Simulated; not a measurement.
# Ge_Sn in SnO2 (P4_2/mnm): charge-transition levels and formation energies

Aim: at which Fermi levels does Ge_Sn in SnO2 (P4_2/mnm) change its charge? The model is a cell of 72 host atoms with 1 Sn taken out and 1 Ge put in.

Method: place-levels on r2SCAN runs: charge-transition levels and formation energies with image-charge correction and potential alignment at the atomic sites; PAW set soft_1.

The experiments to compare with:

“Study on the Photocatalytic Properties of Flower-Shaped SnO2” (2022, pmc:9565917) quotes from earlier work for SnO2, rutile (bulk crystal): band gap (experimental gap quoted from earlier work) 3.6 eV [literature value quoted in passing in the paper's theory part; sample, method and …].

### Step 1. Set-up

The cell holds 72 atoms: 23 Sn, 48 O and 1 Ge. Cell: a = 9.516 Å, b = 9.516 Å, c = 9.602 Å, α = 90.0°, β = 90.0°, γ = 90.0°. It derives from SnO2 (space group P4_2/mnm). Nearest the centre at fractional (0.500, 0.500, 0.667): Ge68 at 0.00 Å, O71 at 2.06 Å, O18 at 2.06 Å, O28 at 2.07 Å, O45 at 2.07 Å, O34 at 2.07 Å, O51 at 2.07 Å, Sn62 at 3.20 Å.

Structure file:

```xyz
72
Lattice="9.5155 0.0000 0.0000 0.0000 9.5155 0.0000 0.0000 0.0000 9.6020" Properties=species:S:1:pos:R:3 pbc="T T T"
Sn    2.3789    2.3789    1.6003
Sn    0.0000    0.0000    0.0000
O     0.9233    3.8345    1.6003
O     3.8345    0.9233    1.6003
O     1.4556    1.4556    0.0000
O     3.3022    3.3022    0.0000
Sn    2.3789    2.3789    4.8010
Sn    0.0000    0.0000    3.2007
O     0.9233    3.8345    4.8010
O     3.8345    0.9233    4.8010
O     1.4556    1.4556    3.2007
O     3.3022    3.3022    3.2007
Sn    2.3789    2.3789    8.0017
Sn    0.0000    0.0000    6.4014
O     0.9233    3.8345    8.0017
O     3.8345    0.9233    8.0017
O     1.4556    1.4556    6.4014
O     3.3022    3.3022    6.4014
Sn    2.3789    7.1366    1.6003
Sn    0.0000    4.7578    0.0000
O     0.9233    8.5922    1.6003
O     3.8345    5.6810    1.6003
O     1.4556    6.2134    0.0000
O     3.3022    8.0599    0.0000
Sn    2.3789    7.1366    4.8010
Sn    0.0000    4.7578    3.2007
O     0.9233    8.5922    4.8010
O     3.8345    5.6810    4.8010
O     1.4556    6.2134    3.2007
O     3.3022    8.0599    3.2007
Sn    2.3789    7.1366    8.0017
Sn    0.0000    4.7578    6.4014
O     0.9233    8.5922    8.0017
O     3.8345    5.6810    8.0017
O     1.4556    6.2134    6.4014
O     3.3022    8.0599    6.4014
Sn    7.1366    2.3789    1.6003
Sn    4.7578    0.0000    0.0000
O     5.6810    3.8345    1.6003
O     8.5922    0.9233    1.6003
O     6.2134    1.4556    0.0000
O     8.0599    3.3022    0.0000
Sn    7.1366    2.3789    4.8010
Sn    4.7578    0.0000    3.2007
O     5.6810    3.8345    4.8010
O     8.5922    0.9233    4.8010
O     6.2134    1.4556    3.2007
O     8.0599    3.3022    3.2007
Sn    7.1366    2.3789    8.0017
Sn    4.7578    0.0000    6.4014
O     5.6810    3.8345    8.0017
O     8.5922    0.9233    8.0017
O     6.2134    1.4556    6.4014
O     8.0599    3.3022    6.4014
Sn    7.1366    7.1366    1.6003
Sn    4.7578    4.7578    0.0000
O     5.6810    8.5922    1.6003
O     8.5922    5.6810    1.6003
O     6.2134    6.2134    0.0000
O     8.0599    8.0599    0.0000
Sn    7.1366    7.1366    4.8010
Sn    4.7578    4.7578    3.2007
O     5.6810    8.5922    4.8010
O     8.5922    5.6810    4.8010
O     6.2134    6.2134    3.2007
O     8.0599    8.0599    3.2007
Sn    7.1366    7.1366    8.0017
Ge    4.7578    4.7578    6.4014
O     5.6810    8.5922    8.0017
O     8.5922    5.6810    8.0017
O     6.2134    6.2134    6.4014
O     8.0599    8.0599    6.4014
```

Known beforehand: the electronic dielectric constant, (4.60, 4.60, 4.91), and the static one, (13.48, 13.48, 10.42), from a response run on this crystal (DFPT, PBEsol) at that run's own cell.

The cell's shortest repeat is 9.5 Å.

### Step 2. The runs of each charge state

A transition level is the Fermi level at which two charge states cost the same, so each charge needs its own total energy, at its own relaxed structure.

Each atom starts 0.05 Å or so off its site in a random direction: a symmetric start keeps its symmetry, and would miss off-centre moves and Jahn–Teller distortions. Forces are taken at one point at (¼, ¼, ¼). The cell holds 1 electron more than the neutral one, with a uniform background that keeps it neutral on the whole. The electron count is odd, so at least one spin is unpaired; this run locks the moment at 1 μB.

The sampling was tested on the host first: at the k-points planned (1x1x1 shifted 0.25 0.25 0.25) its energy lies 0.000 eV an atom from the dense-mesh value, under the bound of 0.02 eV set for this test; that bounds the host's error, not the defect's.

One state's input; the others differ in charge, spin, start and seed, and in occupations where the table says so.

Contents of qm1_M1.relax/input.yaml:

```yaml
crystal:
  lattice:
    - [4.75775154, 0.0, 0.0]
    - [0.0, 4.75775154, 0.0]
    - [0.0, 0.0, 3.20068146]
  atoms:
    - { symbol: Sn, position: [0.5, 0.5, 0.5] }
    - { symbol: Sn, position: [0.0, 0.0, 0.0] }
    - { symbol: O, position: [0.19405723, 0.80594277, 0.5] }
    - { symbol: O, position: [0.80594277, 0.19405723, 0.5] }
    - { symbol: O, position: [0.30594277, 0.30594277, 0.0] }
    - { symbol: O, position: [0.69405723, 0.69405723, 0.0] }
  supercell: [2, 2, 3]
  defects: [{ substitution: { at: 67, symbol: Ge } }]
total_charge: -1
basis:
  ecutwfc: 500
  xc_grid: 2
hamiltonian:
  xc: r2scan
  pseudopotentials: { kind: paw, paw: { folder: soft_1 } }
kpoints:
  mp_grid: { grid: [1, 1, 1], shift: [0.25, 0.25, 0.25] }
magnetization:
  spin_polarized: true
  initial_magnetization: 1
  spin_locking: { lock_magnetization: hard }
scf:
  occupations: { method: fixed }
  max_iter: 60
output:
  forces: true
  charged_corrections: { epsilon: [4.6, 4.6, 4.91], static_epsilon: [13.48, 13.48, 10.42] }
relax:
  f_tol: 0.02
  max_steps: 80
  random_displacement: { amplitude: 0.05, seed: 9049 }
checkpoint:
  write: "../qm1_M1.relax.run"
  compress: false
  write_wavefunctions: true
  write_every: 100000
```

Command:

```console
$ dft run input.yaml --threads 4 --pin off --max-ram 15073MiB --backend cpu --events-out ev --progress --plain --runs-dir out
```

Defect states can disperse in a cell of this size, so the energy is taken again at a 2×2×2 shifted mesh, on the relaxed structure.

The run of this state that the levels use, under r2SCAN:

Contents of qm1_M1.point/input.yaml:

```yaml
crystal:
  checkpoint: "../qm1_M1.relax.run"
  host: checkpoint
total_charge: -1
basis:
  ecutwfc: 500
  xc_grid: 2
hamiltonian:
  xc: r2scan
  pseudopotentials: { kind: paw, paw: { folder: soft_1 } }
kpoints:
  mp_grid: { grid: [2, 2, 2], shift: [0.5, 0.5, 0.5] }
magnetization:
  spin_polarized: true
  initial_magnetization: 1
  spin_locking: { lock_magnetization: hard }
scf:
  occupations: { method: fermi_dirac, width: 0.01 }
  max_iter: 60
output:
  forces: true
  eigenvalues: true
  charged_corrections:
    epsilon: [4.6, 4.6, 4.91]
    static_epsilon: [13.48, 13.48, 10.42]
    defect_position: [0.5, 0.5, 0.666667]
  eigenstates: { localisation: true }
  populations: true
  efg: {}
  band_densities: [{ bands: [v1, v1] }, { bands: [c1, c1] }]
  write_density: true
  write_potential: true
  volumetric_format: npy
  elf: true
checkpoint:
  read: "../qm1_M1.relax.run"
  write: "../qm1_M1.point.run"
  compress: false
  write_wavefunctions: false
  write_every: 100000
```

Relaxations under r2SCAN at one point at (¼, ¼, ¼); times on 4 threads of Arm Neoverse V1, shared host:

```
charge  moment (μB)  occupations    outcome  steps  largest displacement against the far atoms (Å)     time
    −1            1        fixed  converged      5                                            0.13  6.1 min
     0            0        fixed  converged      6                                            0.13  3.2 min
    +1            1        fixed  converged      5                                            0.14  6.1 min
```

Single points under r2SCAN at a 2×2×2 shifted mesh; times on 4 threads of Arm Neoverse V1, shared host:

| charge | moment (μB) | occupations | outcome | time |
| --- | --- | --- | --- | --- |
| −1 | 1 | fermi-dirac | converged | 7.7 min |
| 0 | 0 | fermi-dirac | converged | 2.9 min |
| +1 | 1 | fermi-dirac | converged | 7 min |

Distances (Å) from Ge68 to the nearest atoms after relaxation with r2SCAN:

```
charge  moment (μB)      1.      2.      3.      4.      5.      6.
    −1            1  O 1.94  O 1.94  O 1.94  O 1.94  O 1.95  O 1.95
     0            0  O 1.94  O 1.94  O 1.94  O 1.94  O 1.95  O 1.95
    +1            1  O 1.93  O 1.93  O 1.93  O 1.93  O 1.94  O 1.94
```

### Step 3. Levels against the band edges, r2SCAN

A charged cell interacts with its images and the background, and its potential has another zero than the host's. place-levels removes the first by a point-charge model, screened by the static dielectric constant since the ions have relaxed around the charge, and the second by comparing potentials at atoms far from the defect.

The host is a run of the defect-free crystal in the same cutoffs, grids and k-points, so that basis and sampling errors cancel in part in the differences. The host is run in a cell of 6 atoms on a matching mesh. Its band edges are searched through the zone by a band path, so the gap is smaller than, or equal to, that on the mesh. Chemical potentials are energies per atom of Sn (alpha-Sn (diamond)) and Ge (diamond), run with the same functional and cutoff.

Contents of levels.point.yaml:

```yaml
host:
  run: host.point.run
states: [qm1_M1.point.run, q0.point.run, qp1_M1.point.run]
geometry_from:
  qm1_M1.point.run: qm1_M1.relax.run
  q0.point.run: q0.relax.run
  qp1_M1.point.run: qp1_M1.relax.run
  host.point.run: host.relax.run
chemical_potentials:
  Sn:
    energy: -6038.703821
    dataset: <sha256 of the dataset>
  Ge:
    energy: -4302.915218
    dataset: "<sha256 of the dataset>"
epsilon: [4.6, 4.6, 4.91]
static_epsilon: [13.48, 13.48, 10.42]
vertical:
  - { from: qm1_M1.point.run, to: qm1_M1.point_neutral.run }
  - { from: qp1_M1.point.run, to: qp1_M1.point_neutral.run }
```

Command:

```console
$ dft place-levels levels.point.yaml -- --threads 4 --pin off --max-ram 15073MiB
```

Numbers of over 12 decimals in the logs are rounded to 6 here.

What it wrote:

```text
[... repeated set-up lines and file paths are left out, and long positions are rounded to six places ...]
(+1/0) 0.003 eV beneath the valence edge (-0.195 eV without the band-filling correction), in the valence band
(0/-1) 1.809 eV above the valence edge (+2.854 eV without the band-filling correction), in the conduction band
formation energy of charge +1: +0.717 eV with the Fermi level at the valence edge
formation energy of charge 0: +0.714 eV with the Fermi level at the valence edge
formation energy of charge -1: +2.524 eV with the Fermi level at the valence edge
vertical -1 to 0: no energy, since no alignment is typed
  the change from vertical[0].from (qm1_M1.point.run) to vertical[0].to (qm1_M1.point_neutral.run): by its potential at epsilon [4.6, 4.6, 4.91] it is spread over the cell along a vector, with an rms radius of about 7.7 Å (4.3 4.3 4.6 Å across the planes of [...]
vertical +1 to 0: no energy, since no alignment is typed
  the change from vertical[1].from (qp1_M1.point.run) to vertical[1].to (qp1_M1.point_neutral.run): by its potential at epsilon [4.6, 4.6, 4.91] it stands at 0.500 0.500 0.667, with an rms radius of about 4.8 Å (2.9 2.9 2.5 Å across the planes of the cell's [...]
  edges by r2scan, gap 1.795 eV; the host is sampled to repeats of 26.91 Å
  the defect's cells are sampled to repeats of 26.91 Å, like sampling
  charge +1: -170503.0521 eV with its correction of -0.051 eV, at epsilon [13.48, 13.48, 10.42], aligned at sites: -0.2230 eV, mean over 37 atomic sites at or beyond 4.76 Å from the defect at [0.5000, 0.5000, 0.6667], with +0.000000 for the charge's moments [...]
  charge 0: +0.000 eV for its dipole among its images, +0.000 omitted
  charge -1: -170482.5262 eV with its correction of +0.228 eV, at epsilon [13.48, 13.48, 10.42], aligned at sites: -0.0561 eV, mean over 37 atomic sites at or beyond 4.76 Å from the defect at [0.5000, 0.5000, 0.6667], with +0.000000 for the charge's moments [...]
  of states[2] (qp1_M1.point.run): it parts from the run at its places by a charge that spreads by about 2.9 Å along one vector (1.6 Å or more is wide), by its potential at epsilon [4.6, 4.6, 4.91], taken for that of held ions (one typed too small widens it), [...]
  of states[0] (qm1_M1.point.run): it parts from the run at its places by a charge that spreads by about 4.6 Å along one vector (1.7 Å or more is wide), by its potential at epsilon [4.6, 4.6, 4.91], taken for that of held ions (one typed too small widens it), [...]
  of vertical[0].from (qm1_M1.point.run): stability_check_not_made; [...]
  of vertical[1].from (qp1_M1.point.run): stability_check_not_made; [...]
```

It took 0.38 s on 4 threads of Arm Neoverse V1, shared host.

Levels between the charges placed, in eV above the valence top:

```
        gap (eV)  (+1/0)  (0/−1)
r2SCAN      1.80    0.00    1.81
```

Corrections by state:

```csv
charge,moment (μB),image terms and alignment (eV),band filling (eV),ε used,"over the lowest of its charge, as the program ranks them, band filling apart (eV)"
+1,1.0,-0.051,-0.193,"principal values (10.42, 13.48, 13.48)",0.000
0,0.0,0.000,-,-,0.000
−1,1.0,0.228,-1.045,"principal values (10.42, 13.48, 13.48)",0.000
```

The charged structures listed were also run neutral, and place-levels reads from each pair, by the potential or the spins, how wide the charge is by which they differ; that can be the carrier of either run.

```
charge  rms radius (Å)  spread where it is widest against the cell (Å)  wide from (Å)  reading
    +1             4.8                                            2.86           1.65     wide
    −1             7.7                                            4.64           1.66     wide
```

The neutral runs of these pairs need not share the spin of the lowest neutral state, and very wide values only mean spread over the cell.

From the program's caveats on the states, each cut to its opening words:

- charge +1 (1 μB): it parts from the run at its places by a charge that spreads by about 2.9 Å along one vector (1.6 Å or more is wide), by its potential at epsilon [4.6, 4.6, [...]
- charge +1 (1 μB): a band-filling correction moves a carrier to the host's band edge, which changes its energy by -0.193 eV
- charge +1 (1 μB), −1 (1 μB): flagged: stability check not made
- charge −1 (1 μB): it parts from the run at its places by a charge that spreads by about 4.6 Å along one vector (1.7 Å or more is wide), by its potential at epsilon [4.6, 4.6, [...]
- charge −1 (1 μB): a band-filling correction moves a carrier to the host's band edge, which changes its energy by -1.045 eV
- charge −1 (1 μB): its alignment with the host at atomic sites is doubtful: the mean over the far sites moves by -0.0535 eV from their farther parts to their nearer, more than [...]

The host's formation energy from the elements is -1.867 eV per atom; it sets how far the chemical potentials can move.

Formation energies (eV), O-rich (Δμ(O) = 0.00 eV, Δμ(Sn) = -5.60 eV, Δμ(Ge) = 0.00 eV):

| charge | Fermi level at the valence top | at the conduction bottom |
| --- | --- | --- |
| +1 | -4.88 | -3.09 |
| 0 | -4.89 | -4.89 |
| −1 | -3.08 | -4.87 |

Formation energies (eV), Sn-rich (Δμ(Sn) = 0.00 eV, Δμ(O) = -2.80 eV, Δμ(Ge) = 0.00 eV):

```csv
charge,Fermi level at the valence top,at the conduction bottom
+1,0.72,2.51
0,0.71,0.71
−1,2.52,0.73
```

### Step 4. The same at the relaxations' own k-points

The relaxations' own energies give the levels at their sampling, for comparison.

Contents of levels.relax_mesh.yaml:

```yaml
host:
  run: host.relax.run
states: [qm1_M1.relax.run, q0.relax.run, qp1_M1.relax.run]
chemical_potentials:
  Sn:
    energy: -6038.703821
    dataset: <sha256 of the dataset>
  Ge:
    energy: -4302.915218
    dataset: "<sha256 of the dataset>"
```

Command:

```console
$ dft place-levels levels.relax_mesh.yaml -- --threads 4 --pin off --max-ram 15073MiB
```

What it wrote:

```text
[...]
formation energy of charge +1: +0.717 eV with the Fermi level at the valence edge
formation energy of charge 0: +0.713 eV with the Fermi level at the valence edge
formation energy of charge -1: +2.524 eV with the Fermi level at the valence edge
  edges by r2scan, gap 1.795 eV; the host is sampled to repeats of 13.46 Å
[... the lines on each state left out ...]
```

Wall time 0.13 s (4 threads).

Levels between neighbouring charges, in eV above the valence top:

|  | gap (eV) | (+1/0) | (0/−1) |
| --- | --- | --- | --- |
| one point at (¼, ¼, ¼) | 1.80 | 0.00 | 1.81 |
| a 2×2×2 shifted mesh | 1.80 | 0.00 | 1.81 |

Going from one point at (¼, ¼, ¼) to a 2×2×2 shifted mesh moves formation energies against the elements by up to 0.00 eV; band-filling terms, which differ between samplings, are in these energies.

### Step 5. Outcome

```
gap of the host                                                          : 1.80 eV (r2SCAN)
level (plus 1/0)                                                         : 0.00 eV below the valence top (-0.20 eV above the valence top without the band-filling term)
level (0/minus 1)                                                        : 1.81 eV above the valence top, past the conduction bottom (2.85 eV above the valence top without the band-filling term)
lowest of the charges placed, just above the valence top (0.02 eV)       : 0
lowest of the charges placed, just below the conduction bottom (0.02 eV) : 0
lowest formation energy at mid-gap of the charges run, O-rich            : -4.89 eV
lowest formation energy at mid-gap of the charges run, Sn-rich           : 0.71 eV
```

What this shows: Of the charges placed (−1, 0 and +1), 0 is the lowest from 0.02 eV above the valence top to 0.02 eV below the conduction bottom, a gap of 1.80 eV. States placed: +1 at 1 μB; 0 at 0 μB; −1 at 1 μB. Other spin states or structures, where not listed, weren't placed. The program finds carriers beyond a band edge of the host and adds a band-filling term at charge −1 (-1.04 eV) and +1 (-0.19 eV); steps to such a charge show no bound level, and a defect level inside a band would be read the same way. Ge is taken at its element; compounds, which aren't counted here, bound the chemical potentials and would shift these formation energies. The lowest formation energy (O-rich) is negative across the gap, so the defect would form by itself: these chemical potentials lie beyond what competing compounds allow, or the host is unstable against it. Going from one point at (¼, ¼, ¼) to a 2×2×2 shifted mesh moves formation energies against the elements by up to 0.00 eV; band-filling terms, which differ between samplings, are in these energies. The program doubts the alignment of potentials for at least one state, a sign that the cell is small. What this leaves open: r2SCAN makes the gap too small and tends to spread out bound carriers; where a gas molecule sets a chemical potential or the host's formation energy, its binding is uncorrected; spin–orbit coupling, which can matter with heavy atoms, is left out.

Computed beside measured:

| quantity | measured | r2SCAN |
| --- | --- | --- |
| band gap (least gap of the host) (eV) | 3.6 | 1.80 (-1.80 eV) |

Measured values from pmc:9565917 (2022).

**Verdict.** The band gap is off by -1.80 eV. Local and semilocal functionals usually give gaps below the measured ones. Spin-orbit coupling, left out here, can change the gap with such heavy elements. Zero-point and thermal motion shift the measured gap.

[Logs are printed without paths, hosts, clocks, repeated set-up lines and the standing remarks that a program may print on its own settings, such as how far it seeks lower states.]

[Hosts, paths, dates, database ids (printed as entryN), source tags and the programs' standing remarks are cut or masked in the printed files.]

[Where a table of states has a column of steps, it counts the stored structures, which are thinned; the runs took as many ionic steps or more.]

[A defect's name tells the site on which it was built; relaxed atoms can leave that site.]

[For some hosts the program warned that the k-mesh of the response run may be too coarse for force constants and the static dielectric constant; such warnings are not shown here.]
